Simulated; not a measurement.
# The hydrogen interstitial H_i (8-fold void) in SiO2 (P3_221) at charge 0, part 2 of 3

Aim: the structure, spin and electronic states of H_i (8-fold void) in SiO2 (P3_221) with charge 0. The model is a cell of 72 host atoms with 1 H put in.

Plane-wave PAW DFT, PBEsol, HSE06 and PBE0; relaxation and single points of a defect supercell.

So far: The structure; Relaxation, PBEsol.

### 3. Relaxation, HSE06

Level of this step: plane-wave PAW DFT, HSE06; relaxation of all atoms of a supercell; PAW set soft_1.

A change of functional changes the forces, most of all where a carrier localises, so the structure is relaxed again under HSE06.

The sampling is now the zone centre alone.

File q0_M1.hrelax/input.yaml:

```yaml
crystal:
  checkpoint: "../q0_M1.relax.run"
  host: checkpoint
basis:
  ecutwfc: 420
  xc_grid: 2
hamiltonian:
  xc: hse06
  pseudopotentials: { kind: paw, paw: { folder: soft_1 } }
kpoints:
  mp_grid: { grid: [1, 1, 1] }
magnetization:
  spin_polarized: true
  initial_magnetization: 1
  spin_locking: { lock_magnetization: hard }
scf:
  occupations: { method: fixed }
  max_iter: 60
output:
  forces: true
  charged_corrections:
    epsilon: [2.49, 2.49, 2.52]
    static_epsilon: [4.63, 4.63, 4.85]
    defect_position: [1.0, 0.17373, 0.416667]
relax:
  f_tol: 0.03
  max_steps: 40
  escape_saddle: false
checkpoint:
  read: "../q0_M1.relax.run"
  write: "../q0_M1.hrelax.run"
  compress: false
  write_wavefunctions: true
  write_every: 100000
```

Command:

```sh
$ dft run input.yaml --threads 8 --pin off --max-ram 18841MiB --backend cpu --events-out ev --progress --plain --runs-dir out
```

Numbers of over 12 decimals in the logs are rounded to 6 here.

What it wrote:

```text
[...]
Warning: checkpoint.read: hamiltonian.xc differs: saved pbesol, current hse06; the SCF iterates under this deck's functional from the saved state
crystal.checkpoint: the structure is that of <dir>, a `relax` run, at its step 8: its result, under pbesol at a charge of 0 e; 73 atoms read, 0 with a starting moment; this deck's functional is hse06; crystal.structure_sha256 for this input is
exact exchange: scf.exx.singularity resolves to wigner_seitz, which cuts the screened interaction at the faces of the exchange supercell's Wigner-Seitz cell, so that each pair interacts once, at the shortest of its separations (the periodic images that this [...]
[...]
davidson cushion auto → on  (no smearing: the cushion is to keep the highest requested band from converging to the state above it; pin scf.eigensolver.cushion to override)
Crystal: 73 atoms, lattice volume = 923.038 Å³
Basis set: ecut = 420 eV, 18049 PW (Γ), exchange–correlation on 144×144×150 points (8 copies of the dense FFT grid, shifted against one another)
Bands: 266, of which v1, the nominal top of the filled ones, is band 193 counted from 1 (192 counted from 0)
Symmetry: 1 space group operations
[...]
k-points: 1
[...]
Starting moments: Σ|m| = 1 μB on 73 of 73 sites; this step starts from the density that it was given
[...]
iter 1 solved again at ethr=2.51e-4 eV; its pass at ethr=1.00e-1 eV (dr2=9.67e-1 eV) is discarded
[...]
SCF iter   2: F=—  HF=-42591.053482 eV  |F-HF|=—  |Δ(HF+E_count)|=   2.73e-1  Δρ=1.11e-3 (↑1.11e-3 ↓1.03e-3)  dr2=3.58e-2  dr2_m=4.40e-4  M=1.000 μB ∫|m|=1.049 μB  β_m=0.33  ethr=1.36e-5  ⟨swp⟩=4.5  Hψ=2818  notcnv=0
eigensolver tolerance schedule: the retry pair's looser diagonalisation over-reported the residual by 0.46 of it (diagonalisation noise at 0.50 of the residual, at the tolerance the schedule requests for it); [...]
SCF iter   3: F=—  HF=-42591.044533 eV  |F-HF|=—  |Δ(HF+E_count)|=   8.95e-3  Δρ=3.95e-4 (↑3.95e-4 ↓2.90e-4)  dr2=1.84e-3  dr2_m=1.66e-4  M=1.000 μB ∫|m|=1.049 μB  β_m=0.64  ethr=9.30e-6  ⟨swp⟩=3.0  Hψ=1203  notcnv=0
[...]
SCF iter   9: F=-42591.044605 eV  HF=-42591.044605 eV  |F-HF|=1.02e-8  |Δ(HF+E_count)|=   5.42e-8  Δρ=1.20e-6 (↑1.20e-6 ↓1.03e-6)  dr2=1.90e-8  dr2_m=4.87e-9  M=1.000 μB ∫|m|=1.050 μB  ethr=5.03e-11  ⟨swp⟩=4.5  Hψ=1600  notcnv=0
SCF 1 converged in 9 iterations: F = -42591.044605 eV  dr2 = 1.90e-8
[...]
Exchange kernel: α = 0.2500, screened, ω = 0.2079 Å⁻¹, Wigner–Seitz truncation, v(0) = 894.8054 eV·Å³, q-mesh 1×1×1, nearest image of the exchange supercell L = 9.90 Å, pair-density grid 45×45×54, without the augmentation charges, whose exchange is taken in [...]
Frozen-core exchange: fock
[...]
SCF iter   6: F=-42599.205362 eV  HF=-42599.205367 eV  |F-HF|=4.69e-6  |Δ(HF+E_count)|=   1.89e-4  Δρ=2.71e-5 (↑2.71e-5 ↓2.63e-5)  dr2=1.04e-5  dr2_m=3.76e-7  M=1.000 μB ∫|m|=1.061 μB  ethr=1.52e-7  ⟨swp⟩=4.0  Hψ=1493  notcnv=0
SCF 2 stopped early in 6 iterations: F = -42599.205362 eV  dr2 = 1.04e-5
  Residual-converged pass: ⟨swp⟩=4.0  Hψ=1591  notcnv=0  max |occ|·‖R‖ = 5.5e-6 eV (tolerance 6.7e-6 eV)  dr2=1.07e-5  dr2_m=3.77e-7  dr2_onsite=1.21e-6  max |Δocc| = 0.0e0
hybrid outer 1: dexx = +1.371e-1 eV, tail = 1.60e-4 eV
SCF iter   1: F=—  HF=-42599.204273 eV  |F-HF|=—  |Δ(HF+E_count)|=         —  Δρ=1.38e-5 (↑1.38e-5 ↓1.37e-5)  dr2=2.03e-6  dr2_m=7.68e-8  M=1.000 μB ∫|m|=1.061 μB  β_m=0.30  ethr=2.08e-7  ⟨swp⟩=8.0  Hψ=1437  notcnv=0
[...]
SCF iter   5: F=-42599.204277 eV  HF=-42599.204277 eV  |F-HF|=2.60e-8  |Δ(HF+E_count)|=   1.06e-9  Δρ=1.09e-6 (↑1.05e-6 ↓1.09e-6)  dr2=3.38e-8  dr2_m=2.71e-10  M=1.000 μB ∫|m|=1.061 μB  ethr=5.41e-11  ⟨swp⟩=13.0  Hψ=1765  notcnv=0  defer=6
SCF 3 converged in 5 iterations: F = -42599.204277 eV  dr2 = 3.38e-8
[...]
hybrid outer 2: dexx = +2.194e-6 eV, tail = 9.58e-8 eV, Δε = 8.87e-4 eV (about 2.34e-5 eV left of the loop's levels), ΔF = 2.47e-3 eV/Å (tail 2.97e-4)
this state was not tested for a lower state beside it, because the functional holds exact exchange (a hybrid, or Hartree-Fock), whose exchange loop this test does not read (fock_operator); [...]
relax step   1: F+E_penalty+E_count = -42599.20427714 eV  Δ(F+E_penalty+E_count) = +0.000e0 eV  max|allowed force component| = 2.352e-1 eV/Å  Δτ_max = 0.0000 Å  (20 SCF iters, accepted)
[...]
relax step   2: F+E_penalty+E_count = -42599.26780101 eV  Δ(F+E_penalty+E_count) = -6.352e-2 eV  max|allowed force component| = 1.764e-1 eV/Å  Δτ_max = 0.0155 Å  (8 SCF iters, dr2 threshold 3.46e-6 eV, accepted)
relax step   3: F+E_penalty+E_count = -42599.39648215 eV  Δ(F+E_penalty+E_count) = -1.287e-1 eV  max|allowed force component| = 2.769e-2 eV/Å  Δτ_max = 0.0511 Å  (9 SCF iters, dr2 threshold 1.94e-6 eV, accepted)
relax step   4: F+E_penalty+E_count = -42599.39648298 eV  Δ(F+E_penalty+E_count) = -8.291e-7 eV  max|allowed force component| = 2.728e-2 eV/Å  Δτ_max = 0.0000 Å  (5 SCF iters, accepted)
relax step   5: F+E_penalty+E_count = -42599.39258489 eV  Δ(F+E_penalty+E_count) = +3.898e-3 eV  max|allowed force component| = 1.544e-1 eV/Å  Δτ_max = 0.0645 Å  (9 SCF iters, rejected (line search))
relax step   6: F+E_penalty+E_count = -42599.39752547 eV  Δ(F+E_penalty+E_count) = -1.042e-3 eV  max|allowed force component| = 3.779e-2 eV/Å  Δτ_max = 0.0314 Å  (8 SCF iters, accepted)
relax step   7: F+E_penalty+E_count = -42599.39788650 eV  Δ(F+E_penalty+E_count) = -3.610e-4 eV  max|allowed force component| = 3.469e-3 eV/Å  Δτ_max = 0.0068 Å  (7 SCF iters, dr2 threshold 1.39e-6 eV, accepted)
[...]
relax step   8: F+E_penalty+E_count = -42599.39788698 eV  Δ(F+E_penalty+E_count) = -4.719e-7 eV  max|allowed force component| = 3.536e-3 eV/Å  Δτ_max = 0.0000 Å  (5 SCF iters, accepted)
hybrid SCF converged: 2 outer / 5 inner (+0 warm-up), last move |dexx| = 2.60e-10 eV, tail = 1.26e-8 eV
Magnetization: 1.0000 μB (193.0000 up, 192.0000 down)
Absolute magnetization: 1.0582 μB (∫|ρ↑−ρ↓|, with the PAW one-centre terms)
[...]
Per-site moments (μB) at R_I (Å): [(-0.000157264, 0.664301), (-5.323383215073247e-6, 0.663810), (0.000404434, 0.662876), [... 70 left out ...]
Free energy (F): -42599.397887 eV
[...]
Internal energy: -42599.397887 eV  (E = F + TS)
E sigma→0 (E₀):  -42599.397887 eV
Fermi energy:    2.560024 (↑ 2.560024, ↓ 0.996695) eV
[...]
--- Forces (eV/Å), atoms counted from 1 ---
  atom   1  Si     0.00130897    -0.00015324     0.00125887
  atom   2  Si    -0.00053371     0.00041505     0.00024736
  [... 1 atom left out ...]
  atom   4  O     -0.00072534    -0.00019604    -0.00136799
  [... 2 atoms left out ...]
  atom   7  O     -0.00044546     0.00041371     0.00129057
  [... 3 atoms left out ...]
  atom  11  Si     0.00101682     0.00187425     0.00160014
  [... 3 atoms left out ...]
  atom  15  O      0.00183825     0.00142243     0.00047466
  [... 23 atoms left out ...]
  atom  39  Si    -0.00226055     0.00001453    -0.00168257
  [... 3 atoms left out ...]
  atom  43  O      0.00027295    -0.00076781     0.00022295
  [... 1 atom left out ...]
  atom  45  O     -0.00213721    -0.00080656    -0.00022293
  [... 7 atoms left out ...]
  atom  53  O      0.00062613     0.00056872     0.00134006
  [... 5 atoms left out ...]
  atom  59  O     -0.00008973     0.00096588    -0.00150722
  [... 13 atoms left out ...]
  atom  73  H      0.00032507    -0.00041087    -0.00000811
  max |Σ_I F_I| component: 8.37e-4 eV/Å
--- Band table (eV) ---
[...]
guard bands above this table: 25 of the run's 266 bands. The solve was not asked for them (output.publish_guard_bands: true or output.eigenvalues: true publishes all)
--- Relaxed structure (8 steps of the walk, 7 accepted, 0 SCFs on fresh bases) ---
  F+E_penalty+E_count = -42599.39788698 eV   max|allowed force component| = 3.536e-3 eV/Å
  atoms:
    - { symbol: Si, position: [-0.001497, 0.235541, 0.164754] }
    - { symbol: Si, position: [0.263283, 0.262805, 0.001821] }
    [... 1 atom left out ...]
    - { symbol: O, position: [0.075826, 0.371882, 0.266717] }
    [... 2 atoms left out ...]
    - { symbol: O, position: [0.214672, 0.130793, 0.398698] }
    [... 3 atoms left out ...]
    - { symbol: Si, position: [0.265735, 0.265466, 0.501120] }
    [... 3 atoms left out ...]
    - { symbol: O, position: [0.135622, 0.211417, 0.608357] }
    [... 23 atoms left out ...]
    - { symbol: Si, position: [0.734612, -9.713524646744983e-5, 0.333339] }
    [... 3 atoms left out ...]
    - { symbol: O, position: [0.708774, 0.130970, 0.398965] }
    [... 1 atom left out ...]
    - { symbol: O, position: [0.864731, 0.075959, 0.226105] }
    [... 7 atoms left out ...]
    - { symbol: O, position: [0.924514, 0.296224, 0.567748] }
    [... 5 atoms left out ...]
    - { symbol: O, position: [0.785659, 0.916291, 0.435771] }
    [... 13 atoms left out ...]
    - { symbol: H, position: [0.000163, 0.169410, 0.417234] }
```

It took 11 min on 8 threads of Arm Neoverse V2, shared host; peak memory 2.6 GiB; 79 min of CPU time.

The steps of the relaxation:

| step | energy less that of the first step (eV) | largest force component (eV/Å) |
| --- | --- | --- |
| 1 | 0.0000 | 0.2352 |
| 2 | -0.0635 | 0.1764 |
| 3 | -0.1922 | 0.0277 |
| 4 | -0.1922 | 0.0273 |
| 5 | -0.1883 | 0.1544 |
| 6 | -0.1932 | 0.0378 |
| 7 | -0.1936 | 0.0035 |
| 8 | -0.1936 | 0.0035 |

Relaxation step 5 was tried and not accepted.

The atoms that moved most (Å):

| atom | dx | dy | dz | length |
| --- | --- | --- | --- | --- |
| O59 | -0.001 | -0.044 | -0.043 | 0.062 |
| O36 | 0.016 | 0.040 | 0.044 | 0.061 |
| O7 | 0.037 | -0.021 | 0.042 | 0.060 |
| O42 | -0.040 | 0.008 | -0.041 | 0.058 |
| O31 | 0.021 | 0.036 | -0.039 | 0.057 |
| O67 | 0.023 | 0.038 | -0.035 | 0.057 |
| O61 | 0.022 | -0.037 | 0.036 | 0.056 |
| O23 | 0.018 | -0.039 | -0.035 | 0.055 |

The largest force component ends at 0.0035 eV/Å, within the tolerance of 0.03 eV/Å. The energy fell by 0.19 eV.

Neighbours of H73 at the end:

| atom | distance (Å) |
| --- | --- |
| O59 | 2.346 |
| O7 | 2.346 |
| O45 | 2.395 |
| O15 | 2.396 |
| O53 | 2.400 |
| O4 | 2.400 |
| Si39 | 2.479 |
| Si11 | 2.479 |

### 4. Levels and charges at this geometry

This run also reports how far each state near the gap is spread, and the spin density at the nuclei.

File q0_M1.hyb/input.yaml:

```yaml
crystal:
  checkpoint: "../q0_M1.hrelax.run"
  host: checkpoint
basis:
  ecutwfc: 420
  xc_grid: 2
hamiltonian:
  xc: hse06
  pseudopotentials: { kind: paw, paw: { folder: soft_1 } }
kpoints:
  mp_grid: { grid: [1, 1, 1] }
magnetization:
  spin_polarized: true
  initial_magnetization: 1
  spin_locking: { lock_magnetization: hard }
scf:
  occupations: { method: fixed }
  max_iter: 60
output:
  forces: true
  charged_corrections:
    epsilon: [2.49, 2.49, 2.52]
    static_epsilon: [4.63, 4.63, 4.85]
    defect_position: [1.0, 0.17373, 0.416667]
  eigenvalues: true
  eigenstates: { localisation: true }
  populations: true
  efg: {}
  write_density: true
  write_potential: true
  volumetric_format: npy
checkpoint:
  read: "../q0_M1.hrelax.run"
  write: "../q0_M1.hyb.run"
  compress: false
  write_wavefunctions: false
  write_every: 100000
```

What it wrote:

```text
[...]
Crystal: 73 atoms, lattice volume = 923.038 Å³
Basis set: ecut = 420 eV, 18049 PW (Γ), exchange–correlation on 144×144×150 points (8 copies of the dense FFT grid, shifted against one another)
Bands: 266, of which v1, the nominal top of the filled ones, is band 193 counted from 1 (192 counted from 0)
Symmetry: 1 space group operations
[...]
k-points: 1
[...]
Stability of the state it starts from, as read at its close in the collinear treatment: not read, because the functional holds exact exchange (a hybrid, or Hartree-Fock), whose exchange loop this test does not read (fock_operator); its run was given moments
[...]
Frozen-core exchange: fock
[...]
atom  59  O  V_zz =    +9.713616   η = 0.1181   by run symmetry: allowed
[...]
atom  73  H  V_zz =    +0.197525   η = 0.4539   by run symmetry: allowed
[...]
--- Band table (eV) ---
[...]
--- Löwdin populations: 73 sites ---
  site symbol       q [e]    m [muB]
     0     Si      2.2066    -0.0025
     1     Si      2.2015    -0.0000
  [... 1 atom left out ...]
     3      O      6.7847     0.0151
[...]
6      O      6.7871     0.0176
[...]
10     Si      2.2217     0.0025
[...]
14      O      6.7840     0.0211
[...]
38     Si      2.2217     0.0025
  [... 3 atoms left out ...]
    42      O      6.7865     0.0067
  [... 1 atom left out ...]
    44      O      6.7840     0.0211
  [... 7 atoms left out ...]
    52      O      6.7847     0.0151
  [... 5 atoms left out ...]
    58      O      6.7871     0.0176
  [... 13 atoms left out ...]
    72      H      0.9851     0.8734
  spilling = 0.013781 (of n_electrons = 385.000000)
[key lines of the parts left out:]
Magnetization: 1.0000 μB (193.0000 up, 192.0000 down)
Free energy (F): -42599.397887 eV
Fermi energy:    2.560031 (↑ 2.560031, ↓ 0.996694) eV
```

Elapsed: 90 s, on 8 threads; peak memory 2.5 GiB; 11 min of CPU time.

In the SCF lines HF is the Harris–Foulkes energy and dr2 the Hartree energy of the density residual, in eV; the loop may stop once dr2 is under the threshold and the program's other checks hold. Hψ counts applications of the Hamiltonian.

States next to the filling edge at the first k-point, on the run's own zero (eigenstates.tsv). The participation number counts the atoms that a state is spread over, of 73; bands count from 0.

| spin | band | energy (eV) | occupation | participation | largest share on | share |
| --- | --- | --- | --- | --- | --- | --- |
| down | 186 | 0.834 | 1.00 | 36.8 | O27 | 0.04 |
| down | 187 | 0.844 | 1.00 | 38.0 | O5 | 0.04 |
| down | 188 | 0.896 | 1.00 | 50.5 | O6 | 0.03 |
| down | 189 | 0.986 | 1.00 | 40.7 | O22 | 0.04 |
| down | 190 | 0.994 | 1.00 | 38.2 | O17 | 0.05 |
| down | 191 | 0.997 | 1.00 | 39.8 | O23 | 0.04 |
| down | 192 | 7.860 | 0.00 | 3.3 | H73 | 0.54 |
| down | 193 | 9.118 | 0.00 | 33.6 | H73 | 0.14 |
| down | 194 | 10.757 | 0.00 | 60.3 | O6 | 0.02 |
| down | 195 | 10.887 | 0.00 | 55.5 | O23 | 0.03 |
| down | 196 | 11.093 | 0.00 | 67.1 | O7 | 0.02 |
| up | 187 | 0.829 | 1.00 | 41.1 | O25 | 0.04 |
| up | 188 | 0.886 | 1.00 | 49.3 | O24 | 0.03 |
| up | 189 | 0.973 | 1.00 | 40.0 | O22 | 0.04 |
| up | 190 | 0.975 | 1.00 | 40.0 | O17 | 0.04 |
| up | 191 | 0.991 | 1.00 | 39.9 | O23 | 0.04 |
| up | 192 | 2.560 | 1.00 | 2.4 | H73 | 0.63 |
| up | 193 | 8.887 | 0.00 | 67.3 | O32 | 0.02 |
| up | 194 | 10.748 | 0.00 | 60.4 | O6 | 0.02 |
| up | 195 | 10.863 | 0.00 | 57.4 | O23 | 0.03 |
| up | 196 | 11.064 | 0.00 | 65.4 | O7 | 0.03 |
| up | 197 | 11.127 | 0.00 | 52.9 | O35 | 0.03 |

Under HSE06 at the zone centre alone, the highest filled state is spin up, spread over 2 of 73 atoms, and the lowest empty one, 5.30 eV above it, is spin down, spread over 3 of 73 atoms.

Valence electrons by atom (Löwdin), nearest atoms first, with the excess over far atoms of the same element, which can also hold differences between inequivalent host sites (the log counts sites from 0):

| atom | distance from the centre (Å) | electrons | excess |
| --- | --- | --- | --- |
| H73 | 0.04 | 0.985 | - |
| O4 | 2.37 | 6.785 | -0.004 |
| O59 | 2.37 | 6.787 | -0.002 |
| O7 | 2.37 | 6.787 | -0.002 |
| O53 | 2.37 | 6.785 | -0.004 |
| O45 | 2.39 | 6.784 | -0.005 |
| O15 | 2.41 | 6.784 | -0.005 |
| Si39 | 2.48 | 2.222 | 0.020 |

The largest moments in the atoms' spheres: H73 0.74, O45 0.02, O15 0.02, O59 0.02, O7 0.02, O53 0.02 μB.

Isotropic hyperfine couplings from the contact spin densities (Fermi contact term with core polarisation, no dipolar part), the largest:

| atom | isotope | distance from the centre (Å) | contact spin density (e/Å³) | A (MHz) |
| --- | --- | --- | --- | --- |
| H73 | 1H | 0.04 | 2.21 | 1467.0 |
| O59 | 17O | 2.37 | 0.313 | -28.1 |
| O7 | 17O | 2.37 | 0.313 | -28.1 |
| O53 | 17O | 2.37 | 0.158 | -14.2 |
| O4 | 17O | 2.37 | 0.158 | -14.2 |
| O45 | 17O | 2.39 | 0.121 | -10.9 |
| O15 | 17O | 2.41 | 0.121 | -10.9 |
| Si39 | 29Si | 2.48 | -0.0306 | 4.0 |
| Si11 | 29Si | 2.49 | -0.0306 | 4.0 |
| Si3 | 29Si | 3.68 | 0.0192 | -2.5 |

Spin density in the ac plane at fractional y = 0.174, through the centre, with atoms of O and H within 0.45 Å of it.

Values in units of 1e-1 e/Å³, 13 rows by 16 columns, each cell a mean:
```
0.0 0.0 0.0 0.0 0.0 0.0 0.0 0.0 0.0 0.0 0.0 0.0 0.0 0.0 0.0 0.0
0.0 0.0 0.0 0.0 0.0 0.0 0.0 0.0 0.0 0.0 0.0 0.0 0.0 0.0 0.0 0.0
0.0 0.0 0.0 0.0 0.0 0.0 0.0 0.0 0.0 0.0 0.0 0.0 0.0 0.0 0.0 0.0
0.0 0.0 0.0 0.0 0.0 0.0 0.0 0.0 0.0 0.0 0.0 0.0 0.0 0.0 0.0 0.0
0.0 0.0 0.1 0.0 0.0 0.0 0.0 0.0 0.0 0.0 0.0 0.0 0.0 0.0 0.0 0.0
0.0 0.1 0.1 0.0 0.0 0.0 0.0 0.0 0.0 0.0 0.0 0.0 0.0 0.0 0.0 0.0
1.2 0.3 0.0 0.0 0.0 0.0 0.0 0.0 0.0 0.0 0.0 0.0 0.0 0.0 0.1 0.8
6.6 1.0 0.0 0.1 0.0 0.0 0.0 0.0 0.0 0.0 0.0 0.0 0.0 0.0 0.4 3.8
0.9 0.3 0.0 0.0 0.0 0.0 0.0 0.0 0.0 0.0 0.0 0.0 0.0 0.0 0.1 0.7
0.0 0.0 0.0 0.0 0.0 0.0 0.0 0.0 0.0 0.0 0.0 0.0 0.0 0.0 0.0 0.0
0.0 0.0 0.0 0.0 0.0 0.0 0.0 0.0 0.0 0.0 0.0 0.0 0.0 0.0 0.0 0.0
0.0 0.0 0.0 0.0 0.0 0.0 0.0 0.0 0.0 0.0 0.0 0.0 0.0 0.0 0.0 0.0
0.0 0.0 0.0 0.0 0.0 0.0 0.0 0.0 0.0 0.0 0.0 0.0 0.0 0.0 0.0 0.0
```
Columns run along a (9.9 Å), rows up along c (10.9 Å). Atoms in or near the plane, at fractional coordinates: O at (0.13, 0.11), O at (0.21, 0.40), O at (0.14, 0.61), O at (0.21, 0.90), O at (0.63, 0.10), O at (0.71, 0.40), O at (0.63, 0.61), O at (0.71, 0.89), H at (0.00, 0.42).

Electrostatic potential energy in the ac plane at fractional y = 0.174, through the centre, with atoms of O and H within 0.45 Å of it. With pseudopotentials it is smooth inside the atoms' cores, unlike the true potential.

Values in eV, 13 rows by 16 columns, each cell a mean:
```
  9   8   1 -17  -7   6   9   9   9   8   1 -16  -7   6   9   9
  9   9   5 -20 -12   7   8   9   9   9   5 -21 -12   7   8   9
  7   9  10   8   8   7   7   7   8   9  10   8   8   7   7   7
 -8   5   9  10   9   7  -3 -14  -6   6   9  10   9   7  -2 -15
-15 -14 -11   7   8   6  -6 -25 -14 -14 -10   8   8   7  -5 -25
  4 -10 -13  -2   2   6   6   3   4 -12 -14  -2   1   6   6   3
  6   7   0 -13  -6   6   9   9   9   8   0 -13  -6   6   9   7
-14   7   4 -22 -18   6   8   9   9   9   3 -24 -15   7   8  -3
  7   9   9   0   1   7   8   9   9  10   9  -1   2   7   8   7
  3   8  10  10   9   7   4   0   3   7   9  10   9   7   4   1
-16   0   4   9   9   6  -7 -27 -18   0   5   9   9   6  -8 -27
 -7 -25 -23   3   6   7   0 -13  -7 -24 -23   4   6   7  -1 -14
  8   2  -4 -12  -5   6   8   7   8   2  -5 -11  -4   6   8   7
```
Columns run along a (9.9 Å; values clipped at the 3rd and 97th percentile), rows up along c (10.9 Å). Atoms in or near the plane, at fractional coordinates: O at (0.13, 0.11), O at (0.21, 0.40), O at (0.14, 0.61), O at (0.21, 0.90), O at (0.63, 0.10), O at (0.71, 0.40), O at (0.63, 0.61), O at (0.71, 0.89), H at (0.00, 0.42).

Valence density in the ac plane at fractional y = 0.174, through the centre, with atoms of O and H within 0.45 Å of it. It is the smooth field of the valence electrons, not physical close to the nuclei.

Values in e/Å³, 13 rows by 16 columns, each cell a mean:
```
0.0 0.1 0.4 1.6 1.0 0.2 0.0 0.0 0.0 0.1 0.4 1.4 1.0 0.2 0.0 0.0
0.0 0.0 0.5 2.9 1.8 0.2 0.0 0.0 0.0 0.0 0.6 2.9 1.9 0.2 0.0 0.0
0.1 0.0 0.1 0.2 0.2 0.1 0.2 0.2 0.1 0.0 0.1 0.3 0.2 0.1 0.2 0.2
0.2 0.1 0.1 0.0 0.0 0.2 0.8 0.7 0.2 0.1 0.1 0.0 0.0 0.2 0.7 0.7
0.5 2.0 2.1 0.3 0.1 0.1 0.3 0.3 0.5 2.1 1.9 0.3 0.1 0.1 0.3 0.3
0.3 1.8 2.0 0.4 0.1 0.2 0.2 0.1 0.4 2.0 2.1 0.4 0.2 0.2 0.2 0.1
0.2 0.2 0.3 0.6 0.5 0.2 0.1 0.0 0.0 0.1 0.3 0.6 0.4 0.2 0.1 0.1
0.7 0.2 0.5 2.7 2.3 0.3 0.0 0.0 0.0 0.0 0.6 3.0 2.0 0.3 0.1 0.4
0.1 0.1 0.2 0.9 0.8 0.2 0.1 0.1 0.0 0.0 0.2 1.0 0.7 0.2 0.1 0.1
0.1 0.0 0.0 0.0 0.1 0.1 0.4 0.4 0.1 0.0 0.0 0.0 0.1 0.2 0.5 0.4
0.3 0.7 0.6 0.1 0.0 0.1 0.5 0.5 0.3 0.6 0.5 0.1 0.0 0.2 0.6 0.5
0.6 3.4 3.4 0.5 0.1 0.2 0.3 0.2 0.6 3.3 3.4 0.5 0.1 0.2 0.3 0.2
0.1 0.6 0.8 0.3 0.2 0.2 0.2 0.1 0.2 0.7 0.9 0.3 0.2 0.2 0.2 0.1
```
Columns run along a (9.9 Å), rows up along c (10.9 Å). Atoms in or near the plane, at fractional coordinates: O at (0.13, 0.11), O at (0.21, 0.40), O at (0.14, 0.61), O at (0.21, 0.90), O at (0.63, 0.10), O at (0.71, 0.40), O at (0.63, 0.61), O at (0.71, 0.89), H at (0.00, 0.42).

(Continued in part 3 of 3.)

[Logs are printed without paths, hosts, clocks, repeated set-up lines and the standing remarks that a program may print on its own settings, such as how far it seeks lower states.]

[Hosts, paths, dates, database ids (printed as entryN), source tags and the programs' standing remarks are cut or masked in the printed files.]

[A defect's name tells the site on which it was built; relaxed atoms can leave that site.]

[For some hosts the program warned that the k-mesh of the response run may be too coarse for force constants and the static dielectric constant; such warnings are not shown here.]
